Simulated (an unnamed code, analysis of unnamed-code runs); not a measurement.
## Charge state 0 of H_i (bond centre, by O) in Na2WO4 (Fd-3m)

One charge state (0) of a hydrogen interstitial in Na2WO4 (Fd-3m), run in a cell of 56 host atoms with 1 H put in.

Method: plane-wave PAW DFT, PBEsol; relaxation and single points of a defect supercell, in the unnamed code.

**1. Set-up**

The cell holds 57 atoms: 16 Na, 8 W, 32 O and 1 H. Cell: a = 9.109 Å, b = 9.109 Å, c = 9.109 Å, α = 90.0°, β = 90.0°, γ = 90.0°. It derives from Na2WO4 (space group Fd-3m). Nearest the centre at fractional (0.443, 0.443, 0.443): H57 at 0.00 Å, O53 at 0.89 Å, W24 at 0.90 Å, O47 at 2.25 Å, O42 at 2.25 Å, O52 at 2.25 Å, Na9 at 3.03 Å, Na1 at 3.03 Å.

The host's dielectric constants go in as inputs: 2.86 for the electrons alone, 6.10 with the ions, from a response run on this crystal (DFPT, PBEsol) at that run's own cell.

The cell's shortest repeat is 9.1 Å.

Spin is on, and the cell's moment is fixed at 1 μB.

**2. Relaxation, PBEsol**

Each atom starts 0.05 Å or so off its site in a random direction: a symmetric start keeps its symmetry, and would miss off-centre moves and Jahn–Teller distortions. Forces are taken at the zone centre alone. The electron count is odd, so at least one spin is unpaired; this run locks the moment at 1 μB.

The input, q0_M1.relax_smeared/input.yaml:

```yaml
crystal:
  lattice:
    - [9.10882359, 0.0, 0.0]
    - [0.0, 9.10882359, 0.0]
    - [0.0, 0.0, 9.10882359]
  atoms:
    - { symbol: Na, position: [0.125, 0.375, 0.375] }
    - { symbol: Na, position: [0.125, 0.875, 0.875] }
    - { symbol: Na, position: [0.625, 0.375, 0.875] }
    - { symbol: Na, position: [0.625, 0.875, 0.375] }
    - { symbol: Na, position: [0.375, 0.125, 0.375] }
    - { symbol: Na, position: [0.375, 0.625, 0.875] }
    - { symbol: Na, position: [0.875, 0.125, 0.875] }
    - { symbol: Na, position: [0.875, 0.625, 0.375] }
    - { symbol: Na, position: [0.375, 0.375, 0.125] }
    - { symbol: Na, position: [0.375, 0.875, 0.625] }
    - { symbol: Na, position: [0.875, 0.375, 0.625] }
    - { symbol: Na, position: [0.875, 0.875, 0.125] }
    - { symbol: Na, position: [0.125, 0.125, 0.125] }
    - { symbol: Na, position: [0.125, 0.625, 0.625] }
    - { symbol: Na, position: [0.625, 0.125, 0.625] }
    - { symbol: Na, position: [0.625, 0.625, 0.125] }
    - { symbol: W, position: [0.25, 0.25, 0.75] }
    - { symbol: W, position: [0.25, 0.75, 0.25] }
    - { symbol: W, position: [0.75, 0.25, 0.25] }
    - { symbol: W, position: [0.75, 0.75, 0.75] }
    - { symbol: W, position: [0.0, 0.0, 0.5] }
    - { symbol: W, position: [0.0, 0.5, 0.0] }
    - { symbol: W, position: [0.5, 0.0, 0.0] }
    - { symbol: W, position: [0.5, 0.5, 0.5] }
    - { symbol: O, position: [0.36327612, 0.13672388, 0.63672388] }
    - { symbol: O, position: [0.36327612, 0.63672388, 0.13672388] }
    - { symbol: O, position: [0.86327612, 0.13672388, 0.13672388] }
    - { symbol: O, position: [0.86327612, 0.63672388, 0.63672388] }
    - { symbol: O, position: [0.13672388, 0.36327612, 0.63672388] }
    - { symbol: O, position: [0.13672388, 0.86327612, 0.13672388] }
    - { symbol: O, position: [0.63672388, 0.36327612, 0.13672388] }
    - { symbol: O, position: [0.63672388, 0.86327612, 0.63672388] }
    - { symbol: O, position: [0.13672388, 0.13672388, 0.86327612] }
    - { symbol: O, position: [0.13672388, 0.63672388, 0.36327612] }
    - { symbol: O, position: [0.63672388, 0.13672388, 0.36327612] }
    - { symbol: O, position: [0.63672388, 0.63672388, 0.86327612] }
    - { symbol: O, position: [0.36327612, 0.36327612, 0.86327612] }
    - { symbol: O, position: [0.36327612, 0.86327612, 0.36327612] }
    - { symbol: O, position: [0.86327612, 0.36327612, 0.36327612] }
    - { symbol: O, position: [0.86327612, 0.86327612, 0.86327612] }
    - { symbol: O, position: [0.38672388, 0.11327612, 0.11327612] }
    - { symbol: O, position: [0.38672388, 0.61327612, 0.61327612] }
    - { symbol: O, position: [0.88672388, 0.11327612, 0.61327612] }
    - { symbol: O, position: [0.88672388, 0.61327612, 0.11327612] }
    - { symbol: O, position: [0.11327612, 0.38672388, 0.11327612] }
    - { symbol: O, position: [0.11327612, 0.88672388, 0.61327612] }
    - { symbol: O, position: [0.61327612, 0.38672388, 0.61327612] }
    - { symbol: O, position: [0.61327612, 0.88672388, 0.11327612] }
    - { symbol: O, position: [0.11327612, 0.11327612, 0.38672388] }
    - { symbol: O, position: [0.11327612, 0.61327612, 0.88672388] }
    - { symbol: O, position: [0.61327612, 0.11327612, 0.88672388] }
    - { symbol: O, position: [0.61327612, 0.61327612, 0.38672388] }
    - { symbol: O, position: [0.38672388, 0.38672388, 0.38672388] }
    - { symbol: O, position: [0.38672388, 0.88672388, 0.88672388] }
    - { symbol: O, position: [0.88672388, 0.38672388, 0.88672388] }
    - { symbol: O, position: [0.88672388, 0.88672388, 0.38672388] }
    - { symbol: H, position: [0.442943, 0.442943, 0.442943] }
  host:
    repeats: [1, 1, 1]
    atoms:
      - { symbol: Na, position: [0.125, 0.375, 0.375] }
      - { symbol: Na, position: [0.125, 0.875, 0.875] }
      # ... 54 more atoms of the perfect host
basis:
  ecutwfc: 420
  xc_grid: 2
hamiltonian:
  xc: pbesol
  pseudopotentials: { kind: paw, paw: { folder: soft_1 }, xc_functional: pbe }
kpoints:
  mp_grid: { grid: [1, 1, 1] }
magnetization:
  spin_polarized: true
  initial_magnetization: 1
  spin_locking: { lock_magnetization: hard }
scf:
  occupations: { method: fermi_dirac, width: 0.01 }
  max_iter: 60
output:
  forces: true
  charged_corrections:
    epsilon: 2.86
    static_epsilon: 6.1
    defect_position: [0.442943, 0.442943, 0.442943]
relax:
  f_tol: 0.01
  max_steps: 80
  random_displacement: { amplitude: 0.05, seed: 2721 }
checkpoint:
  write: "../q0_M1.relax_smeared.run"
  compress: false
  write_wavefunctions: true
  write_every: 100000
```

The run is started by

```bash
$ dft run input.yaml --threads 4 --pin off --max-ram 7536MiB --backend cpu --events-out ev --progress --plain --runs-dir out
```

Numbers of over 12 decimals in the logs are rounded to 6 here.

What it wrote:

```text
[... repeated set-up lines and file paths are left out, and long positions are rounded to six places ...]
Engine: dft, aarch64-unknown-linux-gnu
Pseudopotentials: kind: paw
Pseudopotential: Na, paw, valence charge 9, recommended cutoff 420 eV (normal), soft_1/Na.paw
Pseudopotential: W, paw, valence charge 14, recommended cutoff 420 eV (normal), soft_1/W.paw
Pseudopotential: O, paw, valence charge 6, recommended cutoff 420 eV (normal), soft_1/O.paw
Pseudopotential: H, paw, valence charge 1, recommended cutoff 420 eV (normal), soft_1/H.paw
Functional definition: PBEsol
  exchange = pbesol_x
  correlation = pbesol_c
Crystal: 57 atoms, lattice volume = 755.765 Å³
Basis set: ecut = 420 eV, 14771 PW (Γ), exchange–correlation on 128×128×128 points (8 copies of the dense FFT grid, shifted against one another)
Bands: 282, of which v1, the nominal top of the filled ones, is band 225 counted from 1 (224 counted from 0)
Symmetry: 1 space group operations
k-points: 1
Non-local potential: Na, projectors of the file, l = 0: 3, l = 1: 2, l = 2: 1
Non-local potential: W, projectors of the file, l = 0: 3, l = 1: 2, l = 2: 2, l = 3: 1
Non-local potential: O, projectors of the file, l = 0: 2, l = 1: 2, l = 2: 1
Non-local potential: H, projectors of the file, l = 0: 2, l = 1: 1
PAW form: soft (Blöchl's): semilocal exchange-correlation on the pseudo side does not see the compensation charge
PAW frozen core: Na, regenerated for the run's functional, and the local potential with it (the file was generated under x = pbe(κ = 0.804, μ = 0.219515), c = pbe(β = 0.066725))
PAW frozen core: W, regenerated for the run's functional, and the local potential with it (the file was generated under x = pbe(κ = 0.804, μ = 0.219515), c = pbe(β = 0.066725))
PAW frozen core: O, regenerated for the run's functional, and the local potential with it (the file was generated under x = pbe(κ = 0.804, μ = 0.219515), c = pbe(β = 0.066725))
PAW one-centre angular grid: Na, 110 points (default); XC on 64 Gauss nodes
PAW one-centre angular grid: W, 590 points (default); XC on 64 Gauss nodes
PAW one-centre angular grid: O, 110 points (default); XC on 64 Gauss nodes
PAW one-centre angular grid: H, 110 points (default); XC on 64 Gauss nodes
Initial density: superposition of atomic densities (chi_scale 0.1, normalization cell, long waves kept (reshape's long-wave potential 0.18 eV rms))
Starting moments: Σ|m| = 1 μB on 57 of 57 sites
Initial wavefunctions: pseudopotential atomic-orbital guess
Functional: x = pbesol(κ = 0.804, μ = 0.123457), c = pbesol(β = 0.046)
SCF iter   1: F=—  HF=-123613.921026 eV  |F-HF|=—  |Δ(HF+E_count)|=         —  Δρ=4.74e-2 (↑4.74e-2 ↓4.74e-2)  dr2=9.68e1  dr2_m=5.87e-3  M=1.000 μB ∫|m|=1.011 μB  β_m=0.30  ethr=3.10e-3  ⟨swp⟩=6.0  Hψ=2380  notcnv=0
preconditioner: auto → Resta (q_TF=auto, 2.502 Å⁻¹)  ε∞=4.3  [insulator: Δε(μ)=1.018 eV  Ē_g=11.932 eV  σ=0.010 eV  W_gap=1.00  n_scr=202 (ndim 8)  ℏωp=21.6 eV  f_vac=0.000  D(μ)=0.00/eV (n_scr^D=0)  ε∞_Penn≈4.3]
spin=Collinear: Resta preconditioning applied to the charge; magnetization (m = ρ↑ − ρ↓) channel mixes plain (no charge-response kernel on spin).
SCF iter   2: F=—  HF=-123626.443626 eV  |F-HF|=—  |Δ(HF+E_count)|=    1.25e1  Δρ=3.11e-2 (↑3.09e-2 ↓3.11e-2)  dr2=4.67e1  dr2_m=3.06e-3  M=1.000 μB ∫|m|=1.010 μB  β_m=0.60  ethr=3.10e-3  ⟨swp⟩=3.0  Hψ=1026  notcnv=0  defer=102
SCF iter   3: F=—  HF=-123650.962620 eV  |F-HF|=—  |Δ(HF+E_count)|=    2.45e1  Δρ=1.42e-2 (↑1.42e-2 ↓8.22e-3)  dr2=4.35e0  dr2_m=2.42e-1  M=1.000 μB ∫|m|=1.126 μB  β_m=0.74  ethr=3.10e-3  ⟨swp⟩=3.5  Hψ=1028  notcnv=0  defer=102
SCF iter   4: F=—  HF=-123651.014442 eV  |F-HF|=—  |Δ(HF+E_count)|=   5.18e-2  Δρ=4.71e-3 (↑4.71e-3 ↓3.50e-3)  dr2=6.36e-1  dr2_m=2.16e-2  M=1.000 μB ∫|m|=1.055 μB  β_m=0.86  ethr=9.69e-4  ⟨swp⟩=4.0  Hψ=1118  notcnv=0  defer=104
SCF iter   5: F=—  HF=-123651.041515 eV  |F-HF|=—  |Δ(HF+E_count)|=   2.71e-2  Δρ=1.61e-3 (↑1.56e-3 ↓1.61e-3)  dr2=7.53e-2  dr2_m=1.86e-3  M=1.000 μB ∫|m|=1.049 μB  β_m=0.93  ethr=1.42e-4  ⟨swp⟩=5.0  Hψ=1055  notcnv=0  defer=104
SCF iter   6: F=—  HF=-123651.048953 eV  |F-HF|=—  |Δ(HF+E_count)|=         —  Δρ=1.11e-3 (↑1.11e-3 ↓8.95e-4)  dr2=1.96e-2  dr2_m=4.57e-4  M=1.000 μB ∫|m|=1.056 μB  β_m=0.93  ethr=1.68e-5  ⟨swp⟩=6.5  Hψ=1041  notcnv=0  defer=104
SCF iter   7: F=—  HF=-123651.055432 eV  |F-HF|=—  |Δ(HF+E_count)|=   6.48e-3  Δρ=3.20e-4 (↑3.20e-4 ↓2.70e-4)  dr2=1.16e-3  dr2_m=1.41e-4  M=1.000 μB ∫|m|=1.057 μB  β_m=0.87  ethr=4.37e-6  ⟨swp⟩=3.5  Hψ=938  notcnv=0  defer=104
SCF iter   8: F=—  HF=-123651.055508 eV  |F-HF|=—  |Δ(HF+E_count)|=   7.50e-5  Δρ=9.29e-5 (↑9.29e-5 ↓5.64e-5)  dr2=9.94e-5  dr2_m=1.27e-5  M=1.000 μB ∫|m|=1.057 μB  β_m=0.94  ethr=2.59e-7  ⟨swp⟩=2.0  Hψ=1024  notcnv=0  defer=104
SCF iter   9: F=—  HF=-123651.055572 eV  |F-HF|=—  |Δ(HF+E_count)|=   6.44e-5  Δρ=3.67e-5 (↑3.67e-5 ↓3.61e-5)  dr2=2.72e-5  dr2_m=3.81e-7  M=1.000 μB ∫|m|=1.058 μB  β_m=0.81  ethr=2.21e-8  ⟨swp⟩=2.0  Hψ=992  notcnv=0  defer=104
SCF iter  10: F=—  HF=-123651.055575 eV  |F-HF|=—  |Δ(HF+E_count)|=   2.77e-6  Δρ=1.31e-5 (↑1.31e-5 ↓5.77e-6)  dr2=1.65e-6  dr2_m=2.54e-7  M=1.000 μB ∫|m|=1.058 μB  β_m=0.91  ethr=6.06e-9  ⟨swp⟩=2.0  Hψ=837  notcnv=0  defer=104
SCF iter  11: F=—  HF=-123651.055576 eV  |F-HF|=—  |Δ(HF+E_count)|=   1.47e-6  Δρ=4.06e-6 (↑4.06e-6 ↓2.61e-6)  dr2=2.99e-7  dr2_m=1.82e-8  M=1.000 μB ∫|m|=1.058 μB  β_m=0.95  ethr=3.67e-10  ⟨swp⟩=2.0  Hψ=1014  notcnv=0  defer=104
SCF iter  12: F=-123651.055576 eV  HF=-123651.055576 eV  |F-HF|=5.29e-8  |Δ(HF+E_count)|=   1.21e-7  Δρ=1.97e-6 (↑1.97e-6 ↓1.81e-6)  dr2=8.03e-8  dr2_m=9.39e-10  M=1.000 μB ∫|m|=1.058 μB  ethr=6.66e-11  ⟨swp⟩=1.0  Hψ=1562  notcnv=0
SCF 1 converged in 12 iterations: F = -123651.055576 eV  dr2 = 8.03e-8
  greatest PAW one-centre occupation: 1.000 electrons in one spin orbital (limit 2), on the W atom at site 19 (counted from 0), in its partial waves of l = 0
relax step   1: F+E_penalty+E_count = -123651.05557617 eV  Δ(F+E_penalty+E_count) = +0.000e0 eV  max|allowed force component| = 6.019e1 eV/Å  Δτ_max = 0.0000 Å  (12 SCF iters, dr2 threshold 2.50e-6 eV, accepted)
[... the SCF cycles and remarks between the steps are left out from here to the last step ...]
relax step   2: F+E_penalty+E_count = -123668.15768280 eV  Δ(F+E_penalty+E_count) = -1.710e1 eV  max|allowed force component| = 1.127e1 eV/Å  Δτ_max = 0.1988 Å  (6 SCF iters, dr2 threshold 1.00e-4 eV, accepted)
[...]
relax step  17: F+E_penalty+E_count = -123674.87312635 eV  Δ(F+E_penalty+E_count) = -6.890e-4 eV  max|allowed force component| = 5.130e-2 eV/Å  Δτ_max = 0.0500 Å  (6 SCF iters, dr2 threshold 4.11e-6 eV, accepted)
relax step  18: F+E_penalty+E_count = -123674.87356927 eV  Δ(F+E_penalty+E_count) = -4.429e-4 eV  max|allowed force component| = 1.021e-1 eV/Å  Δτ_max = 0.0188 Å  (6 SCF iters, dr2 threshold 8.66e-7 eV, accepted)
relax step  19: F+E_penalty+E_count = -123674.87415248 eV  Δ(F+E_penalty+E_count) = -5.832e-4 eV  max|allowed force component| = 4.502e-2 eV/Å  Δτ_max = 0.0166 Å  (4 SCF iters, dr2 threshold 3.43e-6 eV, accepted)
relax step  20: F+E_penalty+E_count = -123674.85985139 eV  Δ(F+E_penalty+E_count) = +1.430e-2 eV  max|allowed force component| = 2.442e-1 eV/Å  Δτ_max = 0.0547 Å  (8 SCF iters, dr2 threshold 3.94e-7 eV, rejected (line search))
relax step  21: F+E_penalty+E_count = -123674.87442391 eV  Δ(F+E_penalty+E_count) = -2.714e-4 eV  max|allowed force component| = 1.974e-2 eV/Å  Δτ_max = 0.0173 Å  (8 SCF iters, accepted)
relax step  22: F+E_penalty+E_count = -123674.87331148 eV  Δ(F+E_penalty+E_count) = +1.112e-3 eV  max|allowed force component| = 7.225e-2 eV/Å  Δτ_max = 0.0178 Å  (6 SCF iters, rejected (line search))
relax step  23: F+E_penalty+E_count = -123674.87458652 eV  Δ(F+E_penalty+E_count) = -1.626e-4 eV  max|allowed force component| = 8.816e-3 eV/Å  Δτ_max = 0.0087 Å  (6 SCF iters, accepted)
relax step  24: F+E_penalty+E_count = -123674.87475713 eV  Δ(F+E_penalty+E_count) = -1.706e-4 eV  max|allowed force component| = 1.680e-2 eV/Å  Δτ_max = 0.0264 Å  (6 SCF iters, accepted)
relax step  25: F+E_penalty+E_count = -123674.74876700 eV  Δ(F+E_penalty+E_count) = +1.260e-1 eV  max|allowed force component| = 2.694e0 eV/Å  Δτ_max = 0.0546 Å  (9 SCF iters, rejected (line search))
relax step  26: F+E_penalty+E_count = -123674.87470177 eV  Δ(F+E_penalty+E_count) = +5.536e-5 eV  max|allowed force component| = 3.096e-2 eV/Å  Δτ_max = 0.0210 Å  (9 SCF iters, rejected (line search))
relax step  27: F+E_penalty+E_count = -123674.87483263 eV  Δ(F+E_penalty+E_count) = -7.550e-5 eV  max|allowed force component| = 4.704e-3 eV/Å  Δτ_max = 0.0100 Å  (6 SCF iters, accepted)
relax step  28: F+E_penalty+E_count = -123674.87487484 eV  Δ(F+E_penalty+E_count) = -4.221e-5 eV  max|allowed force component| = 1.275e-2 eV/Å  Δτ_max = 0.0211 Å  (6 SCF iters, accepted)
relax step  29: F+E_penalty+E_count = -123674.87487433 eV  Δ(F+E_penalty+E_count) = +5.121e-7 eV  max|allowed force component| = 2.732e-2 eV/Å  Δτ_max = 0.0129 Å  (6 SCF iters, rejected (line search))
SCF iter   1: F=—  HF=-123674.873202 eV  |F-HF|=—  |Δ(HF+E_count)|=         —  Δρ=9.26e-5 (↑8.95e-5 ↓9.26e-5)  dr2=9.03e-5  dr2_m=8.54e-7  M=1.000 μB ∫|m|=1.108 μB  β_m=0.65  ethr=2.19e-7  ⟨swp⟩=5.0  Hψ=1388  notcnv=0  defer=98
SCF iter   2: F=—  HF=-123674.874898 eV  |F-HF|=—  |Δ(HF+E_count)|=   1.70e-3  Δρ=3.77e-5 (↑3.67e-5 ↓3.77e-5)  dr2=1.71e-5  dr2_m=1.66e-7  M=1.000 μB ∫|m|=1.108 μB  β_m=0.65  ethr=2.01e-8  ⟨swp⟩=2.0  Hψ=928  notcnv=0  defer=98
SCF iter   3: F=—  HF=-123674.874897 eV  |F-HF|=—  |Δ(HF+E_count)|=   1.53e-6  Δρ=4.69e-6 (↑4.69e-6 ↓4.69e-6)  dr2=6.06e-7  dr2_m=3.53e-9  M=1.000 μB ∫|m|=1.108 μB  β_m=0.65  ethr=3.82e-9  ⟨swp⟩=2.0  Hψ=971  notcnv=0  defer=98
SCF iter   4: F=—  HF=-123674.874897 eV  |F-HF|=—  |Δ(HF+E_count)|=   6.33e-8  Δρ=2.64e-6 (↑2.64e-6 ↓2.58e-6)  dr2=1.73e-7  dr2_m=3.88e-10  M=1.000 μB ∫|m|=1.108 μB  β_m=0.83  ethr=1.35e-10  ⟨swp⟩=2.0  Hψ=914  notcnv=0  defer=98
SCF iter   5: F=-123674.874897 eV  HF=-123674.874897 eV  |F-HF|=9.17e-10  |Δ(HF+E_count)|=   3.91e-8  Δρ=4.59e-7 (↑4.59e-7 ↓4.56e-7)  dr2=5.61e-9  dr2_m=1.12e-11  M=1.000 μB ∫|m|=1.108 μB  ethr=2.23e-11  ⟨swp⟩=4.0  Hψ=1512  notcnv=0
SCF 30 converged in 5 iterations: F = -123674.874897 eV  dr2 = 5.61e-9
relax step  30: F+E_penalty+E_count = -123674.87489684 eV  Δ(F+E_penalty+E_count) = -2.200e-5 eV  max|allowed force component| = 1.776e-3 eV/Å  Δτ_max = 0.0063 Å  (5 SCF iters, accepted)
NSCF: frozen V_eff on 1 k-points
the band table was solved once a step of the walk had ended and its energy, with any forces and stress, was formed, with the checks that follow a solve (2090 applications of the Hamiltonian). They found nothing against the state; [...]
SCF converged after 5 iterations
Magnetization: 1.0000 μB (225.0000 up, 224.0000 down)
Absolute magnetization: 1.1097 μB (∫|ρ↑−ρ↓|, with the PAW one-centre terms)
Spin contamination: 0.0025 ħ² per cell (⟨S²⟩ above its minimum at these occupations)
Per-site moments (μB) at R_I (Å): [(0.000357547, 0.940051), (0.000288062, 0.977432), (-1.7454110710397995e-5, 0.978279), [... 54 left out ...]
Free energy (F): -123674.874897 eV
Harris-Foulkes:  -123674.874897 eV  (|F-HF|=9.17e-10)
Internal energy: -123674.874897 eV  (E = F + TS)
E sigma→0 (E₀):  -123674.874897 eV
Fermi energy:    8.551085 (↑ 8.720855, ↓ 6.695631) eV
--- Per-component energies (eV) ---
  E_band       = -5835.911563
  E_kinetic    = 10541.831240
  E_local      = -42045.821077  (includes V_loc(G=0)·N_el)
  E_nonlocal   = 5974.632731
  E_hartree    = 14719.555928
  E_xc         = -4963.701804
  E_vxc        = -5491.043077  (∫ρ·V_xc dr)
  E_paw        = -77162.885242  (= ΣΔE_a)
  E_vpaw       = -4254.648350  (= ΣTr[D̂ρ^β])
  E_aug_tail   = 0.025995  (compensation charges beyond the density's cutoff)
  E_ewald      = -30742.291845
  E_core_change = 3.779176  (= ΣΔE_core)
  E_smearing   = -0.000000  (= −TS)
  E_closure    = 0.000000  (closes the sum)
  Σ components = -123674.874897   (vs F -123674.874897, Δ=0.00e0)
--- Forces (eV/Å), atoms counted from 1 ---
  atom   1  Na     0.00062112     0.00020299     0.00011409
  atom   2  Na     0.00000465    -0.00006198    -0.00007080
  [... 2 atoms left out ...]
  atom   5  Na     0.00053375     0.00075475     0.00055852
  [... 3 atoms left out ...]
  atom   9  Na     0.00066168    -0.00063534     0.00027197
  [... 14 atoms left out ...]
  atom  24  W     -0.00068771    -0.00061187    -0.00161822
  atom  25  O      0.00011904    -0.00003011    -0.00033782
  [... 16 atoms left out ...]
  atom  42  O      0.00143581    -0.00007314     0.00152138
  [... 4 atoms left out ...]
  atom  47  O     -0.00113346    -0.00047206     0.00176593
  [... 4 atoms left out ...]
  atom  52  O     -0.00078860    -0.00009078    -0.00025950
  atom  53  O      0.00165873    -0.00145654    -0.00083390
  [... 3 atoms left out ...]
  atom  57  H     -0.00136548     0.00148300     0.00039780
  max |Σ_I F_I| component: 9.42e-5 eV/Å
--- Band table (eV) ---
  k-point 0 ↑: bands = ["-68.6455", "-68.5644", "-68.5633", "-68.5626", [... 274 left out ...] "14.3662", "14.3775", "14.4170", "14.4219"]
  k-point 0 ↓: bands = ["-68.6427", "-68.5641", "-68.5630", "-68.5622", [... 274 left out ...] "14.3790", "14.3861", "14.4286", "14.4340"]
--- Relaxed structure (30 steps of the walk, 23 accepted, 0 SCFs on fresh bases) ---
  F+E_penalty+E_count = -123674.87489684 eV   max|allowed force component| = 1.776e-3 eV/Å
  atoms:
    - { symbol: Na, position: [0.108572, 0.362257, 0.379486] }
    - { symbol: Na, position: [0.127387, 0.872974, 0.877644] }
    [... 2 atoms left out ...]
    - { symbol: Na, position: [0.376050, 0.124080, 0.375840] }
    [... 3 atoms left out ...]
    - { symbol: Na, position: [0.379621, 0.361980, 0.108002] }
    [... 14 atoms left out ...]
    - { symbol: W, position: [0.506387, 0.530407, 0.506233] }
    - { symbol: O, position: [0.360461, 0.134768, 0.635315] }
    [... 16 atoms left out ...]
    - { symbol: O, position: [0.394428, 0.632302, 0.629168] }
    [... 4 atoms left out ...]
    - { symbol: O, position: [0.598867, 0.378311, 0.598514] }
    [... 4 atoms left out ...]
    - { symbol: O, position: [0.629511, 0.632384, 0.394560] }
    - { symbol: O, position: [0.388181, 0.385318, 0.387991] }
    [... 3 atoms left out ...]
    - { symbol: H, position: [0.335696, 0.463470, 0.334354] }
```

It took 5.3 min on 4 threads of Arm Neoverse V2, shared host; peak memory 1.5 GiB.

(Part 1 of 2 ends here.)

[Logs are printed without paths, hosts, clocks, repeated set-up lines and the standing remarks that a program may print on its own settings, such as how far it seeks lower states.]

[Hosts, paths, dates, database ids (printed as entryN), source tags and the programs' standing remarks are cut or masked in the printed files.]

[A defect's name tells the site on which it was built; relaxed atoms can leave that site.]

[For some hosts the program warned that the k-mesh of the response run may be too coarse for force constants and the static dielectric constant; such warnings are not shown here.]
